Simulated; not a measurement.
# H_F (+1) in a 72-atom cell of ZnF2 (P4_2/mnm), part 2 of 2

One charge state (+1) of a hydrogen on a lattice site in ZnF2 (P4_2/mnm), run in a cell of 72 host atoms with 1 F taken out and 1 H put in.

Plane-wave PAW DFT, PBEsol; relaxation and single points of a defect supercell at fixed charge in a uniform background.

So far: Set-up; Relaxing the atoms, PBEsol.

**3. Single point**

Level of this step: plane-wave PAW DFT, PBEsol; single point of a charged defect supercell on the structure relaxed with PBEsol.

Defect states can disperse in a cell of this size, so the energy is taken again at a 2×2×2 shifted mesh, on the relaxed structure. This run also reports how far each state near the gap is spread, and the spin density at the nuclei.

The sampling is now a 2×2×2 shifted mesh.

File qp1_M1.point/input.yaml:

```yaml
crystal:
  checkpoint: "../qp1_M1.relax.run"
  host: checkpoint
total_charge: 1
basis:
  ecutwfc: 420
  xc_grid: 2
hamiltonian:
  xc: pbesol
kpoints:
  mp_grid: { grid: [2, 2, 2], shift: [0.5, 0.5, 0.5] }
magnetization:
  spin_polarized: true
  initial_magnetization: 1
  spin_locking: { lock_magnetization: hard }
scf:
  occupations: { method: fermi_dirac, width: 0.01 }
  max_iter: 100
output:
  forces: true
  eigenvalues: true
  charged_corrections:
    epsilon: [2.57, 2.57, 2.68]
    static_epsilon: [8.79, 8.79, 6.75]
    defect_position: [0.401918, 0.598082, 0.5]
  eigenstates: { localisation: true }
  populations: true
  efg: {}
checkpoint:
  read: "../qp1_M1.relax.run"
  write: "../qp1_M1.point.run"
  compress: false
  write_wavefunctions: false
  write_every: 100000
```

Started as:

```console
$ dft run input.yaml --threads 4 --pin off --max-ram 7536MiB --backend cpu --events-out ev --progress --plain --runs-dir out
```

Numbers of over 12 decimals in the logs are rounded to 6 here.

The log of the run:

```text
[...]
crystal.checkpoint: the structure is that of <dir>, a `relax` run, at its step 10: its result, under pbesol at a charge of 1 e; 72 atoms read, 0 with a starting moment; crystal.structure_sha256 for this input is
[...]
Crystal: 72 atoms, lattice volume = 835.407 Å³
Basis set: ecut = 420 eV, 16327 PW (Γ), exchange–correlation on 128×128×128 points (8 copies of the dense FFT grid, shifted against one another)
Bands: 381, of which v1, the nominal top of the filled ones, is band 309 counted from 1 (308 counted from 0)
Symmetry: 1 space group operations
[...]
k-points: 4 of 8 (time reversal used)
[...]
Stability of the state it starts from, as read at its close in the collinear treatment: not read negative (Ritz values of 1 − χ₀K, real part plus size of imaginary part, from 0.99 to 1.5, by its mixing steps under no symmetry); [...]
Starting moments: Σ|m| = 1 μB on 72 of 72 sites; this step starts from the density that it was given
[...]
iter 1 solved again at ethr=1.23e-7 eV; its pass at ethr=3.10e-3 eV (dr2=7.58e-4 eV) is discarded
[...]
SCF iter   8: F=-116412.096383 eV  HF=-116412.096383 eV  |F-HF|=2.91e-10  |Δ(HF+E_count)|=   5.79e-9  Δρ=3.78e-7 (↑3.59e-7 ↓3.78e-7)  dr2=3.41e-9  dr2_m=1.35e-10  M=1.000 μB ∫|m|=1.043 μB  ethr=2.22e-12  ⟨swp⟩=3.0  Hψ=7425  notcnv=0
SCF 1 converged in 8 iterations: F = -116412.096383 eV  dr2 = 3.41e-9
[...]
SCF converged after 8 iterations
[...]
Magnetization: 1.0000 μB (309.0000 up, 308.0000 down)
Absolute magnetization: 1.0515 μB (∫|ρ↑−ρ↓|, with the PAW one-centre terms)
[...]
Per-site moments (μB) at R_I (Å): [(0.00334605, 0.834674), (0.000150287, 0.835130), (0.00113698, 0.833712), [... 69 left out ...]
Free energy (F): -116412.096383 eV
[...]
Internal energy: -116412.096383 eV  (E = F + TS)
E sigma→0 (E₀):  -116412.096383 eV
Fermi energy:    3.912509 (↑ 5.575853, ↓ 3.909488) eV
[...]
--- Forces (eV/Å), atoms counted from 1 ---
  atom   1  Zn     0.00337580     0.00098605    -0.00073151
  atom   2  Zn     0.00119278    -0.00089576    -0.00007449
  [... 12 atoms left out ...]
  atom  15  F     -0.00215774    -0.00542777     0.00257045
  [... 9 atoms left out ...]
  atom  25  Zn     0.01257574    -0.01271345     0.00017967
  [... 1 atom left out ...]
  atom  27  F     -0.00186781     0.00159370     0.00123220
  atom  28  H     -0.00274164     0.00251145    -0.00006952
  atom  29  F     -0.00237634     0.00117218    -0.00213885
  [... 3 atoms left out ...]
  atom  33  F     -0.00070240     0.00252748     0.00183479
  [... 1 atom left out ...]
  atom  35  F     -0.00212869     0.00177007    -0.00133111
  [... 12 atoms left out ...]
  atom  48  F      0.01313008    -0.01262646     0.00033058
  [... 13 atoms left out ...]
  atom  62  Zn    -0.00640952     0.00818686     0.00924316
  [... 5 atoms left out ...]
  atom  68  Zn    -0.00833626     0.00552843    -0.00865333
  [... 4 atoms left out ...]
  max |Σ_I F_I| component: 2.91e-6 eV/Å
--- PAW observables at the nuclei: V_zz in 10²¹ V/m², potentials from the cell's mean, atoms counted from 1 ---
  [... 28 lines on atoms farther from the defect left out ...]
  atom  15  F  V_zz =    -9.631652   η = 0.7522   by run symmetry: allowed
            electrostatic potential = -736.693879 V   contact ρ = 3109.962825 e/Å³   contact ρ_s (e/Å³): all electrons +0.090323, valence +0.149115
  [... 18 lines on atoms farther from the defect left out ...]
  atom  25  Zn V_zz =    +4.765188   η = 0.4843   by run symmetry: allowed
[...]
atom  27  F  V_zz =    -8.873690   η = 0.4292   by run symmetry: allowed
[...]
atom  28  H  V_zz =    -0.297748   η = 0.7041   by run symmetry: allowed
[...]
atom  29  F  V_zz =    -8.871827   η = 0.4328   by run symmetry: allowed
[...]
atom  33  F  V_zz =    -8.872114   η = 0.4327   by run symmetry: allowed
[...]
atom  35  F  V_zz =    -8.872897   η = 0.4290   by run symmetry: allowed
[...]
atom  48  F  V_zz =   -10.794887   η = 0.4481   by run symmetry: allowed
[...]
atom  62  Zn V_zz =    +5.982895   η = 0.1166   by run symmetry: allowed
[...]
atom  68  Zn V_zz =    +5.981742   η = 0.1165   by run symmetry: allowed
[...]
F Makov-Payne    = n/a  (the rows are of the electrons' constant alone; dft place-levels tells what screens the charge)
[...]
--- Band table (eV; the first three rows and the last of 8) ---
[...]
[... further k-points left out ...]
--- Löwdin populations: 72 sites ---
  site symbol       q [e]    m [muB]
     0     Zn     10.4571     0.0029
     1     Zn     10.4587     0.0001
  [... 12 atoms left out ...]
    14      F      7.6881     0.0284
  [... 9 atoms left out ...]
    24     Zn     10.4563     0.0144
  [... 1 atom left out ...]
    26      F      7.6942     0.0086
    27      H      1.1713     0.5711
    28      F      7.6942     0.0086
  [... 3 atoms left out ...]
    32      F      7.6942     0.0086
  [... 1 atom left out ...]
    34      F      7.6942     0.0086
  [... 12 atoms left out ...]
    47      F      7.6670     0.0631
  [... 13 atoms left out ...]
    61     Zn     10.4407     0.0492
  [... 5 atoms left out ...]
    67     Zn     10.4407     0.0493
  [... 4 atoms left out ...]
  spilling = 0.004975 (of n_electrons = 617.000000)
```

The job ended after 4.5 min (4 threads of Arm Neoverse V2, shared host; peak memory 6 GiB).

Under PBEsol at a 2×2×2 shifted mesh the largest force component on this structure is 0.01 eV/Å.

States next to the filling edge at the first k-point, on the run's own zero (eigenstates.tsv). The participation number counts the atoms that a state is spread over, of 72; bands count from 0.

```
spin  band  energy (eV)  occupation  participation  largest share on  share
down   302        3.256        1.00           53.0              Zn32   0.03
down   303        3.280        1.00           33.5              Zn38   0.06
down   304        3.359        1.00           48.1              Zn19   0.04
down   305        3.370        1.00           53.8              Zn37   0.03
down   306        3.410        1.00           56.3              Zn20   0.03
down   307        3.465        1.00           31.4               Zn7   0.05
down   308        4.357        0.00            4.6               H28   0.44
down   309        7.745        0.00           67.7               Zn2   0.02
down   310        8.731        0.00           46.0              Zn25   0.08
down   311        8.862        0.00           55.0              Zn56   0.04
down   312        9.244        0.00           48.6               Zn2   0.05
  up   303        3.269        1.00           32.9              Zn20   0.07
  up   304        3.332        1.00           50.2               H28   0.05
  up   305        3.364        1.00           39.9              Zn37   0.06
  up   306        3.401        1.00           53.5               Zn2   0.04
  up   307        3.418        1.00           32.6               H28   0.12
  up   308        3.462        1.00           32.2              Zn55   0.05
  up   309        7.706        0.00           68.3               Zn1   0.02
  up   310        8.701        0.00           43.8              Zn25   0.09
  up   311        8.832        0.00           53.1              Zn62   0.04
  up   312        9.199        0.00           49.9               Zn2   0.05
  up   313        9.673        0.00           38.8              Zn62   0.07
```

Under PBEsol at the first k-point of a 2×2×2 shifted mesh, the highest filled state is spin down, spread over 31 of 72 atoms, and the lowest empty one, 0.89 eV above it, is spin down, spread over 5 of 72 atoms.

Valence electrons by atom (Löwdin), nearest atoms first, with the excess over far atoms of the same element, which can also hold differences between inequivalent host sites (the log counts sites from 0):

```
atom  distance from the centre (Å)  electrons  excess
 H28                          0.28      1.171       -
Zn68                          2.11     10.441  -0.017
Zn62                          2.11     10.441  -0.017
Zn25                          2.19     10.456  -0.001
 F48                          2.59      7.667  -0.033
 F29                          2.77      7.694  -0.006
 F35                          2.77      7.694  -0.006
 F33                          2.77      7.694  -0.006
```

The largest moments in the atoms' spheres: H28 0.39, F48 0.06, Zn68 0.06, Zn62 0.06, F15 0.03, F65 0.03 μB.

Contact couplings A = (2/3) μ0 ge μB gN μN ρs / (2S h), for each element's most abundant magnetic isotope:

```
atom  isotope  distance from the centre (Å)  contact spin density (e/Å³)  A (MHz)
 H28       1H                          0.28                         1.34    890.6
 F48      19F                          2.59                        0.212    132.0
 F15      19F                          2.80                       0.0903     56.3
 F65      19F                          2.81                       0.0902     56.3
 F71      19F                          2.81                       0.0902     56.2
  F9      19F                          2.80                       0.0900     56.1
 F34      19F                          3.10                       0.0308     19.2
 F22      19F                          3.10                       0.0308     19.2
 F33      19F                          2.77                       0.0305     19.0
 F29      19F                          2.77                       0.0305     19.0
```

From the caveats of place-levels on the PBEsol run of this state at a 2×2×2 shifted mesh, each cut to its opening words:

- charge +1 (1 μB): its displacements don't fall off away from the defect: farther atoms stand 0.031 Å off the host's places

**4. Outcome**

```
charge                                                                 : +1
total moment                                                           : 1.00 μB, locked in the input
energy gained in the first finished relaxation of this state as set up : 0.97 eV, from the randomly displaced start
largest displacement from the ideal sites                              : 0.28 Å
neighbours of H28                                                      : Zn 1.94, Zn 1.94, F 2.31, Zn 2.47, F 2.69, F 2.69, F 2.69, F 2.69 Å
correction by place-levels, image charge and alignment (PBEsol)        : 0.16 eV
move of H28 off its site                                               : 0.28 Å
highest filled state at the first k-point                              : spin down, spread over 31 of 72 atoms
lowest empty state at the first k-point                                : 0.89 eV above it, spin down, spread over 5 of 72 atoms
largest moment in an atom's sphere                                     : 0.39 μB on H28
largest contact hyperfine coupling                                     : 891 MHz (1H, H28)
```

**Reading.** At charge +1 the cell relaxes by 0.97 eV from its start (a figure that depends in part on that start) in its first finished relaxation; after the last one (PBEsol) atoms stand up to 0.28 Å from the ideal sites; at the first k-point the highest filled state is spread over 31 of 72 atoms and the lowest empty one lies 0.89 eV above it. place-levels (PBEsol) holds charge +1 at 1 μB, and puts (+1/0) at 0.38 eV above the valence top, with a gap of 3.45 eV. The energy fell by 0.969 eV from the randomly displaced start; against the sites as typed, H28 ends farthest off, by 0.28 Å, once the mean shift is taken out. Against a neutral run at the same places, place-levels reads the difference in charge as narrow (1.28 Å where it is widest against the cell, wide from 1.63 Å); the carrier so read can be that of either run. Keep in mind: PBEsol makes the gap too small and tends to spread out bound carriers.

[Logs are printed without paths, hosts, clocks, repeated set-up lines and the standing remarks that a program may print on its own settings, such as how far it seeks lower states.]

[Hosts, paths, dates, database ids (printed as entryN), source tags and the programs' standing remarks are cut or masked in the printed files.]

[A defect's name tells the site on which it was built; relaxed atoms can leave that site.]

[For some hosts the program warned that the k-mesh of the response run may be too coarse for force constants and the static dielectric constant; such warnings are not shown here.]
